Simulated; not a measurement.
# Angle-resolved view of bilayer Lu2CCl2, part 2 of 4

How far below the vacuum do the levels of bilayer Lu2CCl2 lie, and where along the normal do they sit?

DFT, PBEsol, plane-wave PAW, default files, scalar-relativistic (the session's first sound run).

So far, ionisation potential, upper face (eV): step 3 (relaxation) 5.65.

## 4. Layer-resolved bands, DOS and potential

The main run: bands along the zone's path, each state's share in the top and middle regions, the DOS and the planar potential.

Input file input.yaml:

```yaml
crystal:
  lattice:
    - [3.5868221292, -3.0e-10, 0.0]
    - [-1.7934110644, 3.1062790829, 0.0]
    - [0.0, 0.0, 30.1680408397]
  atoms:
    - { symbol: Cl, position: [0.6666666667, 0.3333333333, 0.7423063542] }
    - { symbol: Lu, position: [0.3333333333, 0.6666666667, 0.6861254923] }
    - { symbol: C, position: [1.0, 1.0, 0.6439349426] }
    - { symbol: Lu, position: [0.6666666667, 0.3333333333, 0.6017583338] }
    - { symbol: Cl, position: [0.3333333333, 0.6666666667, 0.5459992987] }
    - { symbol: Cl, position: [0.0, 0.0, 0.4540007013] }
    - { symbol: Lu, position: [0.6666666667, 0.3333333333, 0.3982416662] }
    - { symbol: C, position: [0.3333333333, 0.6666666667, 0.3560650574] }
    - { symbol: Lu, position: [0.0, 0.0, 0.3138745077] }
    - { symbol: Cl, position: [0.6666666667, 0.3333333333, 0.2576936458] }
kpoints:
  mp_grid: { grid: [12, 12, 1] }
scf:
  occupations: { method: fermi_dirac, width: 0.02 }
  n_extra_bands: 12
hamiltonian:
  xc: pbesol
  pseudopotentials: { kind: paw }
output:
  forces: true
  write_potential: true
  volumetric_format: []
  dos:
    projected: true
    de: 0.05
    e_range: [-30, 12]
    method: { smearing: { sigma: 0.12, scheme: gaussian } }
  eigenstates:
    kpoints:
      - [0.33333333, 0.33333333, 0.0]
      - [0.31666667, 0.31666667, 0.0]
      - [0.3, 0.3, 0.0]
      - [0.28333333, 0.28333333, 0.0]
      - [0.26666667, 0.26666667, 0.0]
      - [0.25, 0.25, 0.0]
      # [... 40 more points ...]
      - [0.36666667, 0.26666667, 0.0]
      - [0.35, 0.3, 0.0]
    e_range: [-8.0, 6.0]
    unfold:
      supercell_matrix: [[1, 0, 0], [0, 1, 0], [0, 0, 1]]
      layers:
        axis: 3
        edges: [0.125103, 0.33497, 0.422723, 0.577277, 0.665029, 0.874896]
```

The run is started by

```bash
> dft run input.yaml --threads 4 --pin off --max-ram 14336MiB --backend cpu --events-out ev --progress --plain --runs-dir out
```

Numbers of over 12 decimals in the logs are rounded to 6 here.

The log of the run:

```text
Lu: projections on atomic orbitals take those of the free atom [Kr 4d10] 4f14 5s2 5p6 5d1 6s2, of charge +0.00 (hamiltonian.pseudopotentials.projection_atoms); the dataset's partial waves leave at most 5.1e-5 of an orbital's norm unspanned inside its sphere
[...]
Crystal: 10 atoms, lattice volume = 336.122 Å³
Basis set: ecut = 420 eV, 6467 PW (Γ), exchange–correlation on 48×48×432 points (8 copies of the dense FFT grid, shifted against one another)
Bands: 80, of which v1, the nominal top of the filled ones, is band 68 counted from 1 (67 counted from 0)
Symmetry: 12 space group operations
[...]
k-points: 19 of 144
[...]
SCF iter   1: F=—  HF=-63198.274635 eV  |F-HF|=—  |Δ(HF+E_count)|=         —  Δρ=4.75e-3  dr2=1.27e-1  ethr=1.77e-3  ⟨swp⟩=9.0  Hψ=7814  notcnv=0  defer=7
[...]
SCF iter   9: F=-63198.240503 eV  HF=-63198.240503 eV  |F-HF|=4.95e-8  |Δ(HF+E_count)|=   6.52e-8  Δρ=3.27e-6  dr2=3.00e-8  ethr=7.35e-11  ⟨swp⟩=23.8  Hψ=21762  notcnv=0
SCF 1 converged in 9 iterations: F = -63198.240503 eV  dr2 = 3.00e-8
[...]
SCF converged after 9 iterations
Free energy (F): -63198.240503 eV
[...]
Internal energy: -63198.240503 eV  (E = F + TS)
E sigma→0 (E₀):  -63198.240503 eV
Fermi energy:    4.038847 eV
[...]
--- Forces (eV/Å), atoms counted from 1 ---
  atom   1  Cl    -0.00000000    -0.00000000     0.05387526
  atom   2  Lu     0.00000000    -0.00000000     0.09231097
  atom   3  C      0.00000000    -0.00000000     0.00726612
  atom   4  Lu    -0.00000000     0.00000000     0.00311472
  atom   5  Cl     0.00000000     0.00000000     0.01267064
  atom   6  Cl    -0.00000000    -0.00000000    -0.01267064
  atom   7  Lu     0.00000000     0.00000000    -0.00311472
  atom   8  C     -0.00000000     0.00000000    -0.00726612
  atom   9  Lu    -0.00000000     0.00000000    -0.09231097
  atom  10  Cl     0.00000000     0.00000000    -0.05387526
  max |Σ_I F_I| component: 1.39e-17 eV/Å
--- Band table (eV; the first three rows and the last of 19) ---
  k-point 0: bands = [... 64 lower, 3.5882, 3.5882, 3.6102, 3.6102, 6.7666, 6.7666, 6.7797, 6.7797, ... 8 higher]
  k-point 1: bands = [... 64 lower, 3.3593, 3.3922, 3.5457, 3.5687, 6.4753, 6.4911, 6.9238, 6.9356, ... 8 higher]
  k-point 2: bands = [... 64 lower, 2.9006, 3.0036, 3.4695, 3.4897, 5.9286, 5.9454, 7.3579, 7.3637, ... 8 higher]
  k-point 18: bands = [... 64 lower, 2.1784, 2.2050, 3.2073, 3.2073, 7.2435, 7.2435, 7.5228, 7.5628, ... 8 higher]
```

Elapsed: 38 s, on 4 threads of Arm Neoverse V1, shared host; peak memory 1.4 GiB.

Numbers from this step:

```yaml
free_energy: -63198.2405 eV
fermi_energy: 4.039 eV
gap_on_the_k_mesh: 0.8666 eV
zero_of_energy: valence-band maximum
share_of_occupied_states_in_no_projected_shell: 0.0021 of the occupied states in the window
ionisation_potential_upper_face: 5.659 eV
upper_vacuum_level_less_the_lowest_empty_level_kohn_sham_affinity: 4.793 eV
ionisation_potential_lower_face: 5.659 eV
```

A(k,E), total over k along the path and E. Zero: valence-band maximum.

Values in eV⁻¹, 12 rows by 16 columns, each cell a mean:
```
 1.6  0.4  0.4  1.8  4.5  4.9  3.2  4.2  4.3  4.8  4.4  2.9  1.9  2.4  3.3  2.1
 3.9  2.6  1.1  1.1  1.9  3.7  5.6  4.5  3.5  1.7  0.4  0.2  0.2  0.1  0.2  3.2
 0.2  1.2  2.7  2.7  2.2  1.8  0.8  1.4  1.9  0.6  0.1  0.1  0.1  0.1  1.4  0.5
 0.1  0.1  0.2  0.2  0.2  0.2  0.2  0.2  0.2  1.4  1.8  1.3  0.7  1.7  0.6  0.1
 0.2  0.2  0.2  0.3  0.5  1.2  2.8  2.0  0.9  0.6  0.7  1.3  1.9  0.5  0.2  0.2
 2.2  3.1  3.8  4.4  5.1  4.2  2.6  3.4  4.6  4.6  3.5  3.3  3.4  3.6  3.3  2.2
 3.7  2.7  2.2  1.5  0.7  0.8  1.1  0.9  0.7  1.1  2.0  2.2  2.1  2.1  2.5  3.7
 3.9  4.2  5.3  6.7  8.3  9.7 10.4 10.1  9.0  7.6  6.6  6.2  5.9  5.4  4.3  3.9
26.3 27.5 26.7 25.7 25.2 24.2 23.5 23.8 24.7 25.3 25.3 26.1 26.7 27.3 27.7 26.3
 7.0  5.3  5.1  4.7  3.5  3.2  2.8  3.0  3.3  4.2  5.1  4.1  3.0  3.3  4.7  6.9
 0.4  0.4  0.3  0.3  0.3  0.5  0.7  0.6  0.3  0.3  0.3  0.9  1.7  1.4  0.6  0.4
 0.1  0.1  0.1  0.1  0.1  0.1  0.1  0.1  0.1  0.1  0.1  0.1  0.1  0.1  0.1  0.1
```
Columns: k along the path (Å⁻¹) from 0 to 2.76; rows upwards: E (eV) from -7.27 to 5.02.

A(k,E), top over k along the path and E. Zero: valence-band maximum.

Ten even steps from '0' (0.0 eV⁻¹) to '9' (7.3 eV⁻¹), each cell a mean:
```
000000011220001211111000011100
000000000001111001100000000010
110000000000101110000000000001
001100000011111000000000000000
000000000000000000000000000000
000000000000000000000000000000
000000000000000000000000000000
000000000000000000000000000000
000000000000000000000000000000
000000000000000000000000000000
000001111000000011100000000000
000000000000000000000000000000
000000000000000000000000000000
000000001122222111000000000000
888888888777777788888888888888
888898889999999999889999999988
333223432111111123432111111233
222211000110001100011111111222
000000000000000000000001100000
000000000000000000000000000000
000000000000000000000000000000
000000000000000000000000000000
```
Columns: k along the path (Å⁻¹) from 0 to 2.76; rows upwards: E (eV) from -7.27 to 5.02.

A(k,E), middle over k along the path and E. Zero: valence-band maximum.

Ten even steps from '_' (0.01 eV⁻¹) to '@' (3.94 eV⁻¹), each cell a mean:
```
____________..::::==--..__..--==--::::::::..____..::::..____
____________________..::::::::____................______..__
....________________....::........________________________..
____......__________........________________________________
____________________________________________________________
____________________________________________________________
____________________________________________________________
____________________________________________________________
____________________________________________________________
____________________________________________________________
______________........................______________________
____________________________________________________________
____________________________________________________________
______________....::--======--::::....______________________
....::::--====++**##############**++++============--::::....
++++++********++****++======++****++++++**********##**++++++
==++**++====++++--::..........::--++==------------==++**++==
@@@@********==--::....______....::--==**++::::....::::++%%@@
____....__________..::..::..::....______::==++++++++==::..__
____________________________________________________________
____________________________________________________________
____________________________________________________________
```
Columns: k along the path (Å⁻¹) from 0 to 2.76; rows upwards: E (eV) from -7.27 to 5.02.

Peaks of A(k,E) at the labelled points: for each region the eleven nearest the zero at most, each over 6 % of that point's highest, and the highest may be left out; weight and spread sum the levels within three half widths or 0.3 eV, so near peaks share levels. Peaks of the spectral function, the first 40 of 81 rows:

```tsv
point	weight on	E (eV)	A (1/eV)	weight near the peak	rms spread of levels (eV)
K	total	-4.75	13.25	5	0.112
K	total	-4.51	14.05	8	0.163
K	total	-4.45	14.19	6	0.128
K	total	-3.81	18.8	4	0.023
K	total	-3.39	92.28	28	0.05
K	total	-1.43	15.46	4	0.018
K	total	-0.41	8.082	2	0
K	total	3.63	8.963	3	0.132
K	total	3.95	15.75	4	0.017
K	top	-4.51	5.852	1.951	0.051
K	top	-3.83	4.827	0.994	0.003
K	top	-3.39	22.79	6.892	0.048
K	top	-1.43	1.414	0.358	0.019
K	top	3.63	1.847	0.615	0.13
K	top	3.95	2.87	0.727	0.018
K	middle	-4.75	10.07	2.661	0.02
K	middle	-4.31	3.735	0.826	0.01
K	middle	-3.79	5.154	1.25	0.001
K	middle	-3.27	1.899	0.585	0.063
K	middle	-1.43	0.669	0.175	0.022
K	middle	3.63	1.25	0.379	0.117
K	middle	3.95	1.259	0.311	0.018
Γ	total	-3.99	7.106	1	0
Γ	total	-3.59	44.81	26	0.107
Γ	total	-3.41	58.86	26	0.107
Γ	total	-2.97	21.61	8	0.137
Γ	total	-2.69	17.56	7	0.13
Γ	total	-1.15	4.482	1	0
Γ	total	-0.81	4.522	1	0
Γ	total	-0.01	15.79	4	0.011
Γ	total	3.17	16.18	4	0.007
Γ	total	3.57	8.559	2	0.016
Γ	total	4.03	8.354	3	0.138
Γ	top	-3.99	1.448	0.174	0
Γ	top	-3.57	11.65	6.393	0.102
Γ	top	-3.39	14.56	6.623	0.12
Γ	top	-2.95	4.506	2.39	0.161
Γ	top	-2.69	5.047	1.87	0.124
Γ	top	-1.15	0.931	0.209	0
Γ	top	-0.01	1.842	0.462	0.011
```

The DOS has structure finer than the step of the table below, so its rows give means over 1 eV, whole bins alone (the curve runs from -27.5 to 4.75 eV). Peaks (eV: height): total -25.3: 54.3, -15.2: 19.7, -3.3: 164; Lu 4f -3.3: 158; Cl 3p -4.9: 8.82, -3.8: 15.8, -3.0: 9.39; Lu 5d -0.4: 3.62, 2.3: 3.01, 3.3: 3.31, 3.8: 3.15; C 2p -3.4: 0.833, -1.5: 2.99, -0.4: 6.38.

* holds the states left over by the projection beside any projected weight of its own. Table of DOS by E, zero at the valence-band maximum; means over each step; 7 of 10 lines; values in states/eV/cell:

```tsv
E (eV)	total	Lu 4f	Cl 3p	Lu 5d	C 2p	C 2s	Lu 6s
-27	0	0	0	0	0	0	0
-26	7.43	1.7e-4	0.0384	0.0765	0.0760	0.0401	0.0267
-25	16.6	4.7e-4	0.0584	0.0896	0.0885	0.00954	0.0364
-24	0	0	0	0	0	0	0
-23	0	0	0	0	0	0	0
-22	0	0	0	0	0	0	0
-21	0	0	0	0	0	0	0
-20	0	0	0	0	0	0	0
-19	0	0	0	0	0	0	0
-18	0	0	0	0	0	0	0
-17	0	0	0	0	0	0	0
-16	1.67	0.00109	0.00448	0.0906	0.00135	2.0e-4	0.141
-15	6.33	0.00539	0.0145	0.516	0.00332	0.00125	0.173
-14	0	0	0	0	0	0	0
-13	0	0	0	0	0	0	0
-12	0	0	0	0	0	0	0
-11	0	0	0	0	0	0	0
-10	0	0	0	0	0	0	0
-9	0.644	0.00445	0.0141	0.0695	0.00292	0.335	0.184
-8	3.35	0.0308	0.0340	0.913	0.0123	1.93	0.320
-7	0.00199	0	0	7.0e-4	0	0.00118	1.8e-5
-6	0.0224	0	0.0165	0.00366	6.3e-4	4.5e-5	0.00129
-5	6.34	0.188	4.84	0.793	0.122	0.0391	0.271
-4	26.0	14.2	9.80	1.14	0.252	0.0688	0.277
-3	47.6	41.2	5.20	0.757	0.254	0.0862	0.0438
-2	1.67	0.0556	0.340	0.372	0.760	0.00248	0.0734
-1	6.76	0.179	0.763	2.06	3.37	0.00837	0.171
0	3.59	0.0820	0.188	1.18	2.04	6.9e-4	0.0146
1	0.974	0.00309	0.0656	0.838	0.0438	6.3e-5	0.00381
2	2.07	0.00899	0.167	1.68	0.146	4.6e-4	0.00959
3	2.25	0.00648	0.145	1.89	0.110	0.00109	0.0165
4	3.24	0.00745	0.199	2.33	0.184	0.0127	0.223
```

Simulated valence spectra by photon energy, shown to 13 eV, since a deeper line would dwarf them at some energies; the 100 % can be that line's tail at the edge; this run's widths, added to any smearing of the DOS itself: Gaussian 0.15 eV, Lorentzian 0.05 eV. Table of intensity by binding energy, zero at the valence-band maximum; values in % of the maximum within 13 eV:

```tsv
binding energy (eV)	21.2 eV	100 eV	1486.7 eV	5414.7 eV	8047.8 eV
-1	0.214	0.0294	0.0202	0.0278	0.0343
0	11.1	0.564	0.175	0.529	0.785
1	25.6	1.45	0.433	1.35	2.09
2	2.34	0.333	0.213	0.270	0.321
3	61.9	15.2	10.7	11.4	11.9
4	91.1	12.4	4.85	6.08	7.19
5	44.6	3.48	0.763	1.61	2.36
6	0.480	0.0906	0.0576	0.0699	0.0823
7	0.227	0.0514	0.0309	0.0440	0.0573
8	10.2	1.88	0.384	1.55	2.62
9	0.339	0.0928	0.0256	0.0884	0.169
10	0.0571	0.0159	0.00963	0.0182	0.0284
11	0.0365	0.0117	0.00746	0.0161	0.0265
12	-	0.0107	0.00651	0.0177	0.0312
```

Maxima picked by a test of local sharpness, so broad peaks and shoulders can be missing; peaks within 0.45 eV of a curve's cut are left out. Valence peaks, by row:

```tsv
photon energy (eV)	binding energy (eV)	height (% of the maximum within 13 eV)	main shell	its share (%)
21.2	7.921	11.75	Lu 5d	58.18
21.2	4.871	55.27	Cl 3p	89.7
21.2	3.871	100	Cl 3p	91.4
21.2	3.071	64.72	Cl 3p	87.2
21.2	1.571	25.64	C 2p	49.27
21.2	0.7714	42.03	C 2p	53.72
21.2	0.5214	44.07	C 2p	63.18
100	25.32	7.685	Lu 5p	96.97
100	15.27	10.58	Cl 3s	98.12
100	4.771	5.211	Cl 3p	88.22
100	3.371	100	Lu 4f	96.88
1487	25.32	15.21	Lu 5p	99.64
1487	3.371	100	Lu 4f	99.65
5415	25.32	193	Lu 5p	99.85
5415	15.32	21.65	Cl 3s	95.41
5415	3.371	100	Lu 4f	99.01
8048	25.32	435.9	Lu 5p	99.88
8048	15.32	42.18	Cl 3s	95.76
8048	3.371	100	Lu 4f	98.49
```

The planar mean, electrostatic potential oscillates, so the rows of the table below give means over windows of 1 Å about each position, cut where the curve ends. Its maxima inside the range that stand out by 2 % of the span (Å: eV): 8.5: -3.04, 10.3: -4.57, 11.2: -4.62, 13.0: -3.23, 15.1: 4.90, 17.2: -3.23, 19.0: -4.62, 19.8: -4.57, 21.6: -3.04. Its minima: 7.8: -6.22, 9.5: -14.3, 10.8: -5.53, 12.0: -14.3, 13.5: -6.27, 16.6: -6.27, 18.2: -14.3, 19.4: -5.53, 20.7: -14.3, 22.3: -6.22.

From the valence-band maximum. The planar mean, electrostatic potential by z; means over each step:

z (Å), planar mean, electrostatic potential (eV) and a bar from the least value:
```
        0        5.7 ##############################
        1        5.7 ##############################
        2        5.7 ##############################
        3        5.7 ##############################
        4        5.7 ##############################
        5        5.7 ##############################
        6        5.5 ##############################
        7        1.6 #######################
        8       -5.0 ############
        9       -9.0 #####
       10       -8.5 ######
       11       -5.4 ###########
       12      -12.1 
       13       -5.1 ############
       14       -3.1 ###############
       15        4.4 ############################
       16       -1.5 ##################
       17       -4.8 ############
       18      -11.7 #
       19       -6.2 ##########
       20       -7.1 ########
       21      -10.7 ##
       22       -4.8 ############
       23        0.0 ####################
       24        5.4 ##############################
       25        5.6 ##############################
       26        5.7 ##############################
       27        5.7 ##############################
       28        5.7 ##############################
       29        5.7 ##############################
       30        5.7 ##############################
```

The intensity has structure finer than the step of the table below, so its rows give means over 2 eV, whole bins alone (the curve runs from -27.5 to 1.45 eV). Peaks (eV: height): Cl K-beta -3.9: 99.8; Cl K-beta, E along x -3.7: 88.0; Cl K-beta, E along y -3.7: 88.0; Cl K-beta, E along z -4.0: 130; Cl L2,3 -15.3: 98.6.

Shapes are the site's partial DOS without matrix elements, which overweights lines from ligand s bands. Intensity against emission energy less the core level's binding energy, zero at the valence-band maximum; means over each step; 7 of 9 lines; values in % of the unpolarised maximum:

```tsv
emission energy less the core level's binding energy (eV)	Cl K-beta	Cl K-beta, E along x	Cl K-beta, E along y	Cl K-beta, E along z	Cl L2,3	C K	C K, E along x
-26	0.480	0.448	0.448	0.544	0.206	1.50	1.61
-24	0.177	0.178	0.178	0.177	0.0199	0.0728	0.0694
-22	0.0936	0.0929	0.0929	0.0950	0.0201	0.00828	0.00848
-20	0.109	0.108	0.108	0.110	0.0414	0.00676	0.00682
-18	0.142	0.140	0.140	0.144	0.145	0.00753	0.00747
-16	0.267	0.242	0.242	0.315	27.3	0.0503	0.0304
-14	0.292	0.282	0.282	0.312	2.54	0.0147	0.0142
-12	0.425	0.423	0.423	0.428	0.0837	0.0166	0.0167
-10	0.798	0.781	0.781	0.831	0.0389	0.0280	0.0296
-8	2.08	2.06	2.06	2.14	0.161	0.186	0.256
-6	16.5	17.7	17.7	14.1	0.0453	0.542	0.457
-4	79.8	77.0	77.0	85.4	0.721	5.31	5.13
-2	22.1	24.4	24.4	17.4	0.0719	18.7	24.8
0	5.22	4.44	4.44	6.77	0.105	40.5	34.2
```

Window up to 4.8 eV. Shell moments, by row:

```tsv
element	shell	occupied states an atom	centre of occupied part (eV)	rms width of occupied part (eV)	centre up to the window's top (eV)	rms width up to the window's top (eV)
Cl	3s	1.814	-15.04	2.233	-14.78	3.165
Cl	3p	5.326	-3.904	1.794	-3.706	2.118
Lu	6s	0.4332	-7.846	5.728	-5.344	7.089
Lu	5p	5.852	-25.4	0.1719	-25.4	0.1719
Lu	6p*	0.1978	-4.553	4.492	-0.8808	5.413
Lu	5d	2.015	-4.342	5.098	-0.6423	5.278
Lu	4f	13.98	-3.402	0.341	-3.398	0.3713
C	2s	1.26	-8.1	2.8	-7.923	3.15
C	2p	3.492	-1.666	3.866	-1.265	3.962
```

Shapes are the site's partial DOS without matrix elements, which overweights lines from ligand s bands. Emission peaks, by row:

```tsv
line	energy (eV)	height (%)
Cl K-beta	-3.921	100
Cl K-beta, E along x	-3.771	88.11
Cl K-beta, E along y	-3.771	88.11
Cl K-beta, E along z	-4.021	131
Cl K-beta, E along z	-1.021	17.36
Cl L2,3	-15.32	100
C K	-25.47	5.194
C K	-4.221	5.238
C K	-3.421	10.31
C K	-1.521	43.21
C K	-0.5214	100
C K, E along x	-25.52	5.772
C K, E along x	-4.121	4.954
C K, E along x	-3.371	10.96
C K, E along x	-1.521	63.23
C K, E along x	-0.3214	80.12
C K, E along y	-25.52	5.772
C K, E along y	-4.121	4.954
C K, E along y	-3.371	10.96
C K, E along y	-1.521	63.23
C K, E along y	-0.3214	80.12
C K, E along z	-3.471	9.54
C K, E along z	-0.6214	178.4
```

[end of part 2 of 4]

[Logs are printed without paths, hosts, clocks, repeated set-up lines and the standing remarks that a program may print on its own settings, such as how far it seeks lower states.]

[Hosts, paths, dates, database ids (printed as entryN), source tags and the programs' standing remarks are cut or masked in the printed files.]

[Maps of the electrostatic potential energy from the program leave out the sawtooth potential of an applied field or a dipole correction, so their vacuum need not be flat; work functions include it.]
